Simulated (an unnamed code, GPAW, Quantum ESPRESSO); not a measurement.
# The (111) face of rock-salt SnSe (slab Sn5Se6): surface electronic structure

Aim: the bands that angle-resolved photoemission would see on the (111) face of rock-salt SnSe (slab Sn5Se6), and the vacuum level.

Method: DFT, LDA, plane-wave PAW, default files, scalar-relativistic, in the first sound run; inputs show where later runs differ, in the unnamed code, Quantum ESPRESSO 7.5 and GPAW 26.7.0.

## (1) The structure

Symmetry: Fm-3m, No. 225, cubic system. Conventional cell: a = 6.020 Å, b = 6.020 Å, c = 6.020 Å, α = 90.00°, β = 90.00°, γ = 90.00°. Nearest to Sn lie 6 Se at 3.01 Å. Nearest to Se lie 6 Sn at 3.01 Å. Farther neighbours and most contacts between anions are not listed.

## (2) The crystal that the slab is cut from

The crystal itself, as given and without relaxation, is the reference for what the surface changes.

Input file input.yaml:

```yaml
crystal:
  lattice:
    - [0.0, 3.01, 3.01]
    - [3.01, 0.0, 3.01]
    - [3.01, 3.01, 0.0]
  atoms:
    - { symbol: Sn, position: [0.0, 0.0, 0.0] }
    - { symbol: Se, position: [0.5, 0.5, 0.5] }
kpoints:
  mp_grid: { grid: [8, 8, 8] }
scf:
  occupations: { method: fermi_dirac, width: 0.02 }
  n_extra_bands: 12
hamiltonian:
  xc: lda
  pseudopotentials: { kind: paw }
output:
  forces: true
  stress: true
  dos:
    projected: true
    de: 0.05
    e_range: [-30, 12]
    nscf_kmesh: { grid: [12, 12, 12] }
```

Started as:

```sh
$ dft run input.yaml --threads 4 --pin off --max-ram 14336MiB --backend cpu --events-out ev --progress --plain --runs-dir out
```

Numbers of over 12 decimals in the logs are rounded to 6 here.

The log of the run:

```text
scf.n_extra_bands = 12 over 15 filled bands (N_el = 30.0): the run solves 27 bands
Engine: dft, aarch64-unknown-linux-gnu
Pseudopotentials: kind: paw
Pseudopotential: Sn, paw, valence charge 14, recommended cutoff 420 eV (normal), Sn.paw
Pseudopotential: Se, paw, valence charge 16, recommended cutoff 420 eV (normal), Se.paw
Functional definition: SPW92
  exchange = slater_x
  correlation = pw_c
Crystal: 2 atoms, lattice volume = 54.542 Å³
Basis set: ecut = 420 eV, 1067 PW (Γ)
Bands: 27, of which v1, the nominal top of the filled ones, is band 15 counted from 1 (14 counted from 0)
Symmetry: 48 space group operations
Space group: Fm-3m (ITA 225), of the structure as read, at distance tolerance 3.8e-5 Å
k-points: 29 of 512
Non-local potential: Sn, projectors of the file, l = 0: 2, l = 1: 2, l = 2: 2, l = 3: 2
Non-local potential: Se, projectors of the file, l = 0: 2, l = 1: 2, l = 2: 3, l = 3: 1
PAW form: soft (Blöchl's): semilocal exchange-correlation on the pseudo side does not see the compensation charge
PAW frozen core: Sn, regenerated for the run's functional, and the local potential with it (the file was generated under x = pbe(κ = 0.804, μ = 0.219515), c = pbe(β = 0.066725))
PAW frozen core: Se, regenerated for the run's functional, and the local potential with it (the file was generated under x = pbe(κ = 0.804, μ = 0.219515), c = pbe(β = 0.066725))
PAW one-centre angular grid: Sn, 590 points (default); XC on 64 Gauss nodes
PAW one-centre angular grid: Se, 590 points (default); XC on 64 Gauss nodes
Initial density: superposition of atomic densities (neutral atoms: chi_scale 0, normalization atom), corrected by the library's trained network
Initial wavefunctions: pseudopotential atomic-orbital guess
Functional: x = slater, c = lda
SCF iter   1: F=—  HF=-11263.626773 eV  |F-HF|=—  |Δ(HF+E_count)|=         —  Δρ=5.04e-3  dr2=7.56e-3  ethr=1.77e-3  ⟨swp⟩=6.1  Hψ=3777  notcnv=0  defer=35
preconditioner: auto → none  [insulator: Δε(μ)=0.625 eV  Ē_g=23.145 eV  σ=0.020 eV  W_gap=1.00  n_scr=14 (ndim 8)  ℏωp=22.5 eV  f_vac=0.016  D(μ)=0.00/eV (n_scr^D=0)  ε∞_Penn≈1.9]
SCF iter   2: F=—  HF=-11263.622128 eV  |F-HF|=—  |Δ(HF+E_count)|=   4.64e-3  Δρ=2.08e-3  dr2=1.01e-3  ethr=2.52e-5  ⟨swp⟩=3.0  Hψ=1431  notcnv=0  defer=197
SCF iter   3: F=—  HF=-11263.621820 eV  |F-HF|=—  |Δ(HF+E_count)|=   3.07e-4  Δρ=4.79e-4  dr2=2.87e-4  ethr=3.38e-6  ⟨swp⟩=2.0  Hψ=1021  notcnv=0  defer=197
SCF iter   4: F=—  HF=-11263.621728 eV  |F-HF|=—  |Δ(HF+E_count)|=   9.27e-5  Δρ=1.87e-4  dr2=9.31e-6  ethr=9.57e-7  ⟨swp⟩=2.3  Hψ=852  notcnv=0  defer=197
SCF iter   5: F=—  HF=-11263.621728 eV  |F-HF|=—  |Δ(HF+E_count)|=   4.58e-7  Δρ=4.00e-5  dr2=8.30e-7  ethr=3.10e-8  ⟨swp⟩=2.0  Hψ=1019  notcnv=0  defer=197
SCF iter   6: F=—  HF=-11263.621727 eV  |F-HF|=—  |Δ(HF+E_count)|=   8.78e-7  Δρ=1.47e-5  dr2=1.32e-7  ethr=3.33e-10  ⟨swp⟩=10.7  Hψ=4216  notcnv=0
SCF iter   7: F=-11263.621727 eV  HF=-11263.621727 eV  |F-HF|=3.38e-8  |Δ(HF+E_count)|=   8.50e-8  Δρ=5.68e-6  dr2=1.75e-8  ethr=3.33e-10  ⟨swp⟩=5.9  Hψ=3188  notcnv=0
SCF 1 converged in 7 iterations: F = -11263.621727 eV  dr2 = 1.75e-8
  greatest PAW one-centre occupation: 1.000 electrons in one spin orbital (limit 2), on the Se atom at site 1 (counted from 0), in its partial waves of l = 2
NSCF: frozen V_eff on 72 k-points
SCF converged after 7 iterations
Free energy (F): -11263.621727 eV
Harris-Foulkes:  -11263.621727 eV  (|F-HF|=3.38e-8)
Internal energy: -11263.621727 eV  (E = F + TS)
E sigma→0 (E₀):  -11263.621727 eV
Fermi energy:    8.945252 eV
--- Per-component energies (eV) ---
  E_band       = -487.059710
  E_kinetic    = 304.553460
  E_local      = -3338.161872  (includes V_loc(G=0)·N_el)
  E_nonlocal   = -617.585237
  E_hartree    = 1748.742150
  E_xc         = -483.200619
  E_vxc        = -197.496403  (∫ρ·V_xc dr)
  E_paw        = -5818.225295  (= ΣΔE_a)
  E_vpaw       = -135.844196  (= ΣTr[D̂ρ^β])
  E_aug_tail   = -0.000588  (compensation charges beyond the density's cutoff)
  E_ewald      = -3062.385987
  E_core_change = 2.642261  (= ΣΔE_core)
  E_smearing   = -0.000000  (= −TS)
  E_closure    = -0.000000  (closes the sum)
  Σ components = -11263.621727   (vs F -11263.621727, Δ=0.00e0)
--- Forces (eV/Å), atoms counted from 1 ---
  atom   1  Sn    -0.00000000     0.00000000    -0.00000000
  atom   2  Se    -0.00000000     0.00000000     0.00000000
  max |Σ_I F_I| component: 2.38e-30 eV/Å
--- Stress (GPa, compression-positive) ---
       -3.360102       0.000000       0.000000
        0.000000      -3.360102      -0.000000
        0.000000      -0.000000      -3.360102
  P = ⅓ Tr σ = -3.3601 GPa (-33.601 kbar)
--- Band table (eV; the first three rows and the last of 29) ---
  k-point 0: bands = [... 11 lower, 3.5099, 6.5811, 6.5811, 6.5811, 12.9586, 12.9586, 12.9586, 14.6263, ... 8 higher]
  k-point 1: bands = [... 11 lower, 2.9645, 6.6018, 6.6018, 7.0026, 12.0985, 12.2543, 12.2543, 14.5673, ... 8 higher]
  k-point 2: bands = [... 11 lower, 1.9188, 6.6716, 6.6716, 7.7086, 10.8056, 11.1221, 11.1221, 14.8452, ... 8 higher]
  k-point 28: bands = [... 11 lower, 1.7340, 4.0477, 4.0477, 7.9318, 10.1521, 13.4545, 13.4545, 15.8992, ... 8 higher]
```

Wall time 2.4 s (4 threads of Arm Neoverse V1, shared host); peak memory 0.34 GiB; 6.8 s of CPU time.

Reading the cycles: dr2 is the Hartree energy of the density residual (eV), the measure of convergence; HF is the Harris–Foulkes estimate of the energy, which meets the free energy F at convergence.

Numbers from this step:

| Item | Value |
| --- | --- |
| free energy | -11263.6217 eV |
| Fermi energy | 8.945 eV |
| symmetry operations | 48 |
| pressure | -3.360 GPa |
| gap on the k-mesh | 0.6110 eV |
| zero of energy | valence-band maximum |
| share of occupied states in no projected shell | 0.0026 of the occupied states in the window |

Recipe: projected DOS times atomic cross section and asymmetry factor (linear light, 0° from the polarisation), occupied states only, Fermi edge at 20 K, a Lorentzian width of 0.1 eV growing by 0.08 eV per eV of binding energy, and a resolution of 0.45 eV. Curves are cut 10 eV under the photon energy, above any shell that the free atom's threshold puts out of reach, or at the lower edge of the window: 11.2 eV at 21.2 eV, 22.9 eV at 150 eV, 22.9 eV at 1486.7 eV and 22.9 eV at 5414.7 eV. Matrix elements of the solid and inelastic losses aren't modelled, nor non-dipole terms, which matter above 3 keV.

Share of each shell in the spectrum's area (%), by photon energy:

| shell | 21.2 eV | 150 eV | 1486.7 eV | 5414.7 eV |
| --- | --- | --- | --- | --- |
| Sn 5s | 0.0 | 18.2 | 3.4 | 12.8 |
| Sn 5p | 9.9 | 3.3 | 1.8 | 4.1 |
| Sn 4d | 0.0 | 13.0 | 81.0 | 54.6 |
| Se 4s | 0.0 | 35.1 | 5.8 | 18.4 |
| Se 4p | 90.1 | 30.4 | 8.0 | 10.2 |

At this lattice the functional leaves a pressure of -3.4 GPa, which narrows the bands against the functional's own equilibrium.

## (3) Relaxing the atoms

System of this step: Sn5Se6. The cell holds 11 atoms: 6 Se and 5 Sn. Cell: a = 4.257 Å, b = 4.257 Å, c = 30.378 Å, α = 90.0°, β = 90.0°, γ = 60.0°. It derives from SnSe. How the cell was made: not stoichiometric; both faces alike. Regions: L1, 1 atom (1 Se); L2, 1 atom (1 Sn); L3, 1 atom (1 Se); mid, 1 atom (1 Sn); rest, 7 atoms (3 Sn and 4 Se). Vacuum lies along c.

Levels and vacuum steps follow bond lengths, so the atoms are relaxed first. 5 atoms are held to stand for the bulk.

Input file input.yaml:

```yaml
crystal:
  lattice:
    - [4.2567828227, 0.0, 0.0]
    - [2.1283914114, 3.6864820629, 0.0]
    - [0.0, 0.0, 30.3782431026]
  atoms:
    - { symbol: Se, position: [0.666666667, 0.666666667, 0.786031076] }
    - { symbol: Sn, position: [0.333333333, 0.333333333, 0.728824861] }
    - { symbol: Se, position: [0.0, 0.0, 0.671618645] }
    - { symbol: Sn, position: [0.666666667, 0.666666667, 0.61441243] }
    - { symbol: Se, position: [0.333333333, 0.333333333, 0.557206215] }
    - { symbol: Sn, position: [0.0, 0.0, 0.5] }
    - { symbol: Se, position: [0.666666667, 0.666666667, 0.442793785] }
    - { symbol: Sn, position: [0.333333333, 0.333333333, 0.38558757] }
    - { symbol: Se, position: [0.0, 0.0, 0.328381355] }
    - { symbol: Sn, position: [0.666666667, 0.666666667, 0.271175139] }
    - { symbol: Se, position: [0.333333333, 0.333333333, 0.213968924] }
kpoints:
  mp_grid: { grid: [12, 12, 1] }
scf:
  occupations: { method: fermi_dirac, width: 0.05 }
  n_extra_bands: 10
hamiltonian:
  xc: lda
  pseudopotentials: { kind: paw }
output:
  forces: true
  write_potential: true
  volumetric_format: []
relax:
  f_tol: 0.03
  max_steps: 45
  constraints: [{ sites: [3, 4, 5, 6, 7] }]
```

The log of the run:

```text
[...]
Crystal: 11 atoms, lattice volume = 476.712 Å³
Basis set: ecut = 420 eV, 9263 PW (Γ)
Bands: 93, of which v1, the nominal top of the filled ones, is band 83 counted from 1 (82 counted from 0)
Symmetry: 12 space group operations
[...]
k-points: 19 of 144
[...]
SCF iter   1: F=—  HF=-61699.924375 eV  |F-HF|=—  |Δ(HF+E_count)|=         —  Δρ=5.18e-3  dr2=1.86e0  ethr=1.77e-3  ⟨swp⟩=6.2  Hψ=6687  notcnv=0  defer=11
[...]
SCF iter   7: F=-61699.821667 eV  HF=-61699.821672 eV  |F-HF|=4.54e-6  |Δ(HF+E_count)|=   9.73e-6  Δρ=1.91e-5  dr2=4.79e-6  ethr=1.36e-8  ⟨swp⟩=12.5  Hψ=17335  notcnv=0
SCF 1 converged in 7 iterations: F = -61699.821667 eV  dr2 = 4.79e-6
[...]
relax step   1: F+E_penalty+E_count = -61699.82166697 eV  Δ(F+E_penalty+E_count) = +0.000e0 eV  max|allowed force component| = 1.880e0 eV/Å  Δτ_max = 0.0000 Å  (7 SCF iters, dr2 threshold 2.25e-5 eV, accepted)
[...]
iter 1 solved again at ethr=1.24e-3 eV; its pass at ethr=3.10e-3 eV (dr2=2.05e0 eV) is discarded
[...]
SCF iter   7: F=-61700.619736 eV  HF=-61700.619746 eV  |F-HF|=9.83e-6  |Δ(HF+E_count)|=   2.45e-5  Δρ=2.90e-5  dr2=1.09e-5  ethr=5.73e-8  ⟨swp⟩=13.0  Hψ=19418  notcnv=0
SCF 2 converged in 7 iterations: F = -61700.619736 eV  dr2 = 1.09e-5
[...]
relax step   2: F+E_penalty+E_count = -61700.61973617 eV  Δ(F+E_penalty+E_count) = -7.981e-1 eV  max|allowed force component| = 4.777e-1 eV/Å  Δτ_max = 0.1947 Å  (7 SCF iters, dr2 threshold 1.00e-4 eV, accepted)
[...]
SCF iter   6: F=-61700.800576 eV  HF=-61700.800584 eV  |F-HF|=8.93e-6  |Δ(HF+E_count)|=   3.64e-6  Δρ=2.78e-5  dr2=9.97e-6  ethr=8.59e-9  ⟨swp⟩=12.0  Hψ=17023  notcnv=0
SCF 3 converged in 6 iterations: F = -61700.800576 eV  dr2 = 9.97e-6
relax step   3: F+E_penalty+E_count = -61700.80057550 eV  Δ(F+E_penalty+E_count) = -1.808e-1 eV  max|allowed force component| = 1.791e-1 eV/Å  Δτ_max = 0.1973 Å  (6 SCF iters, dr2 threshold 1.43e-5 eV, accepted)
[...]
relax step   4: F+E_penalty+E_count = -61700.85953664 eV  Δ(F+E_penalty+E_count) = -5.896e-2 eV  max|allowed force component| = 3.881e-2 eV/Å  Δτ_max = 0.1951 Å  (7 SCF iters, dr2 threshold 2.07e-6 eV, accepted)
SCF iter   1: F=—  HF=-61700.860391 eV  |F-HF|=—  |Δ(HF+E_count)|=         —  Δρ=1.40e-4  dr2=1.98e-4  ethr=3.82e-7  ⟨swp⟩=3.0  Hψ=3590  notcnv=0  defer=51
[...]
SCF iter   6: F=-61700.860191 eV  HF=-61700.860191 eV  |F-HF|=2.05e-8  |Δ(HF+E_count)|=   9.62e-9  Δρ=7.45e-7  dr2=1.75e-8  ethr=6.02e-11  ⟨swp⟩=9.2  Hψ=11910  notcnv=0
SCF 5 converged in 6 iterations: F = -61700.860191 eV  dr2 = 1.75e-8
relax step   5: F+E_penalty+E_count = -61700.86019096 eV  Δ(F+E_penalty+E_count) = -6.543e-4 eV  max|allowed force component| = 8.618e-3 eV/Å  Δτ_max = 0.0084 Å  (6 SCF iters, accepted)
NSCF: frozen V_eff on 19 k-points
the band table was solved once a step of the walk had ended and its energy, with any forces and stress, was formed, with the checks that follow a solve (7936 applications of the Hamiltonian). They found nothing against the state; the energy, forces and stress were not computed again (output.eigenvalues in the input reference)
WARN: The output density's exchange-correlation potential varies sharply where the density is thin. Do not read a vacuum level from v_tot or v_xc, or from such a field of the output density. On a cell that repeats whose density bears no net charge and no dipole along the vacuum's axis use v_es (v_loc + v_h of the components); under efield.dipole_correction with no amplitude use v_es + v_field, which holds any externa [...]
SCF converged after 6 iterations
Free energy (F): -61700.860191 eV
[...]
Internal energy: -61700.801385 eV  (E = F + TS)
E sigma→0 (E₀):  -61700.830788 eV
Entropy (-TS):   -0.058806 eV (-5.346 meV/atom)
Fermi energy:    3.106736 eV
[...]
--- Forces (eV/Å), atoms counted from 1 ---
  atom   1  Se     0.00000000    -0.00000000    -0.00847140
  atom   2  Sn    -0.00000000     0.00000000     0.00327731
  atom   3  Se     0.00000000    -0.00000000     0.00861844
  atom   4  Sn    -0.00000000     0.00000000    -0.18135124
  atom   5  Se     0.00000000    -0.00000000    -0.29403881
  atom   6  Sn     0.00000000     0.00000000     0.00000000
  atom   7  Se     0.00000000     0.00000000     0.29403881
  atom   8  Sn     0.00000000     0.00000000     0.18135124
  atom   9  Se    -0.00000000     0.00000000    -0.00861844
  atom  10  Sn     0.00000000    -0.00000000    -0.00327731
  atom  11  Se    -0.00000000     0.00000000     0.00847140
  max |Σ_I F_I| component: 7.81e-17 eV/Å
--- Band table (eV; the first three rows and the last of 19) ---
  k-point 0: bands = [... 79 lower, 2.0218, 2.2708, 2.5775, 2.7222, 2.8579, 3.2332, 4.4586, 4.5984, ... 6 higher]
  k-point 1: bands = [... 79 lower, 2.1415, 2.4821, 2.7856, 2.9624, 3.0187, 3.6232, 4.0337, 4.4966, ... 6 higher]
  k-point 2: bands = [... 79 lower, 2.0743, 2.4453, 2.6191, 3.0478, 3.1536, 4.1082, 4.6226, 4.9915, ... 6 higher]
  k-point 18: bands = [... 79 lower, 2.3153, 2.4255, 2.4255, 2.9732, 2.9732, 5.4149, 5.4929, 5.4929, ... 6 higher]
--- Relaxed structure (5 steps of the walk, 5 accepted, 0 SCFs on fresh bases) ---
  F+E_penalty+E_count = -61700.86019096 eV   max|allowed force component| = 8.618e-3 eV/Å
  atoms:
    - { symbol: Se, position: [0.666667, 0.666667, 0.766575] }
    - { symbol: Sn, position: [0.333333, 0.333333, 0.724230] }
    - { symbol: Se, position: [0, -5.032559238626912e-18, 0.662091] }
    - { symbol: Sn, position: [0.666667, 0.666667, 0.614412] }
    - { symbol: Se, position: [0.333333, 0.333333, 0.557206] }
    - { symbol: Sn, position: [0.0, 0.0, 0.500000] }
    - { symbol: Se, position: [0.666667, 0.666667, 0.442794] }
    - { symbol: Sn, position: [0.333333, 0.333333, 0.385588] }
    - { symbol: Se, position: [0, 5.0325592386269114e-18, 0.337909] }
    - { symbol: Sn, position: [0.666667, 0.666667, 0.275770] }
    - { symbol: Se, position: [0.333333, 0.333333, 0.233425] }
```

Elapsed: 64 s, on 4 threads; peak memory 1.5 GiB.

Relaxation path:

| step | energy less that of the first step (eV) | largest force component (eV/Å) |
| --- | --- | --- |
| 1 | 0.0000 | 1.8799 |
| 2 | -0.7981 | 0.4777 |
| 3 | -0.9789 | 0.1791 |
| 4 | -1.0379 | 0.0388 |
| 5 | -1.0385 | 0.0086 |

The run keeps the 12 symmetry operations that it works with, so distortions that break them were not tested.

The atoms that moved most (Å):

| atom | dx | dy | dz | length |
| --- | --- | --- | --- | --- |
| Se11 | 0.000 | 0.000 | 0.591 | 0.591 |
| Se1 | 0.000 | 0.000 | -0.591 | 0.591 |
| Se3 | 0.000 | 0.000 | -0.289 | 0.289 |
| Se9 | 0.000 | 0.000 | 0.289 | 0.289 |
| Sn2 | 0.000 | 0.000 | -0.140 | 0.140 |
| Sn10 | 0.000 | 0.000 | 0.140 | 0.140 |

Numbers from this step:

```
free energy               : -61700.8602 eV
energy at zero smearing   : -61700.8308 eV
smearing term TS          : 0.05881 eV
Fermi energy              : 3.107 eV
symmetry operations       : 12
work function, upper face : 5.686 eV
work function, lower face : 5.686 eV
```

Moves this large partly reflect the lattice, which isn't this functional's own: the parent crystal stands at -3.4 GPa.

## (4) Bands by layer

The main run: bands along the zone's path, each state's share in the top and middle regions, the DOS and the planar potential.

Input file input.yaml:

```yaml
crystal:
  lattice:
    - [4.2567828227, 0.0, 0.0]
    - [2.1283914114, 3.6864820629, 0.0]
    - [0.0, 0.0, 30.3782431026]
  atoms:
    - { symbol: Se, position: [0.6666666667, 0.6666666667, 0.7665749263] }
    - { symbol: Sn, position: [0.3333333333, 0.3333333333, 0.7242301351] }
    - { symbol: Se, position: [0.0, 0.0, 0.6620909298] }
    - { symbol: Sn, position: [0.6666666667, 0.6666666667, 0.61441243] }
    - { symbol: Se, position: [0.3333333333, 0.3333333333, 0.557206215] }
    - { symbol: Sn, position: [0.0, 0.0, 0.5] }
    - { symbol: Se, position: [0.6666666667, 0.6666666667, 0.442793785] }
    - { symbol: Sn, position: [0.3333333333, 0.3333333333, 0.38558757] }
    - { symbol: Se, position: [0.0, 0.0, 0.3379090702] }
    - { symbol: Sn, position: [0.6666666667, 0.6666666667, 0.2757698649] }
    - { symbol: Se, position: [0.3333333333, 0.3333333333, 0.2334250737] }
kpoints:
  mp_grid: { grid: [12, 12, 1] }
scf:
  occupations: { method: fermi_dirac, width: 0.05 }
  n_extra_bands: 17
hamiltonian:
  xc: lda
  pseudopotentials: { kind: paw }
output:
  forces: true
  write_potential: true
  volumetric_format: []
  dos:
    projected: true
    de: 0.05
    e_range: [-30, 12]
    method: { smearing: { sigma: 0.15, scheme: gaussian } }
  eigenstates:
    kpoints:
      - [-0.33333333, 0.33333333, 0.0]
      - [-0.375, 0.3125, 0.0]
      - [-0.41666667, 0.29166667, 0.0]
      - [-0.45833333, 0.27083333, 0.0]
      - [0.5, 0.25, 0.0]
      - [0.45833333, 0.22916667, 0.0]
      # [... 30 more points ...]
      - [-0.375, 0.25, 0.0]
      - [-0.35416667, 0.29166667, 0.0]
    e_range: [-8.0, 4.0]
    unfold:
      supercell_matrix: [[1, 0, 0], [0, 1, 0], [0, 0, 1]]
      layers:
        axis: 3
        edges: [0.101752, 0.306839, 0.426585, 0.573415, 0.69316, 0.898247]
```

The log of the run:

```text
[...]
Crystal: 11 atoms, lattice volume = 476.712 Å³
Basis set: ecut = 420 eV, 9263 PW (Γ)
Bands: 100, of which v1, the nominal top of the filled ones, is band 83 counted from 1 (82 counted from 0)
Symmetry: 12 space group operations
[...]
k-points: 19 of 144
[...]
SCF iter   1: F=—  HF=-61700.921272 eV  |F-HF|=—  |Δ(HF+E_count)|=         —  Δρ=4.76e-3  dr2=6.27e-1  ethr=1.77e-3  ⟨swp⟩=6.1  Hψ=7055  notcnv=0  defer=60
[...]
SCF iter  10: F=-61700.860191 eV  HF=-61700.860191 eV  |F-HF|=2.60e-8  |Δ(HF+E_count)|=   1.27e-8  Δρ=1.34e-6  dr2=2.08e-8  ethr=6.02e-11  ⟨swp⟩=18.6  Hψ=16126  notcnv=0
SCF 1 converged in 10 iterations: F = -61700.860191 eV  dr2 = 2.08e-8
[...]
SCF converged after 10 iterations
Free energy (F): -61700.860191 eV
[...]
Internal energy: -61700.801385 eV  (E = F + TS)
E sigma→0 (E₀):  -61700.830788 eV
Entropy (-TS):   -0.058805 eV (-5.346 meV/atom)
Fermi energy:    3.106723 eV
[...]
--- Forces (eV/Å), atoms counted from 1 ---
  atom   1  Se     0.00000000    -0.00000000    -0.00846139
  atom   2  Sn    -0.00000000     0.00000000     0.00324654
  atom   3  Se     0.00000000    -0.00000000     0.00862996
  atom   4  Sn    -0.00000000     0.00000000    -0.18134745
  atom   5  Se     0.00000000    -0.00000000    -0.29405865
  atom   6  Sn    -0.00000000    -0.00000000     0.00000000
  atom   7  Se    -0.00000000     0.00000000     0.29405865
  atom   8  Sn     0.00000000    -0.00000000     0.18134745
  atom   9  Se    -0.00000000     0.00000000    -0.00862996
  atom  10  Sn     0.00000000    -0.00000000    -0.00324654
  atom  11  Se    -0.00000000     0.00000000     0.00846139
  max |Σ_I F_I| component: 6.59e-17 eV/Å
--- Band table (eV; the first three rows and the last of 19) ---
  k-point 0: bands = [... 79 lower, 2.0218, 2.2708, 2.5775, 2.7221, 2.8579, 3.2332, 4.4586, 4.5984, ... 13 higher]
  k-point 1: bands = [... 79 lower, 2.1415, 2.4821, 2.7856, 2.9623, 3.0187, 3.6232, 4.0337, 4.4966, ... 13 higher]
  k-point 2: bands = [... 79 lower, 2.0744, 2.4453, 2.6191, 3.0478, 3.1536, 4.1082, 4.6226, 4.9915, ... 13 higher]
  k-point 18: bands = [... 79 lower, 2.3153, 2.4255, 2.4255, 2.9732, 2.9732, 5.4149, 5.4929, 5.4929, ... 13 higher]
```

The job ended after 50 s (4 threads; peak memory 1.9 GiB; 3.3 min of CPU time).

Numbers from this step:

```yaml
zero_of_energy: Fermi level
share_of_occupied_states_in_no_projected_shell: 0.0031 of the occupied states in the window
dos_at_the_fermi_level: 6.886 states/eV/cell
```

[end of part 1 of 9]

[Logs are printed without paths, hosts, clocks, repeated set-up lines and the standing remarks that a program may print on its own settings, such as how far it seeks lower states.]

[Hosts, paths, dates, database ids (printed as entryN), source tags and the programs' standing remarks are cut or masked in the printed files.]

[Maps of the electrostatic potential energy from the unnamed code leave out the sawtooth potential of an applied field or a dipole correction, so their vacuum need not be flat; work functions include it.]
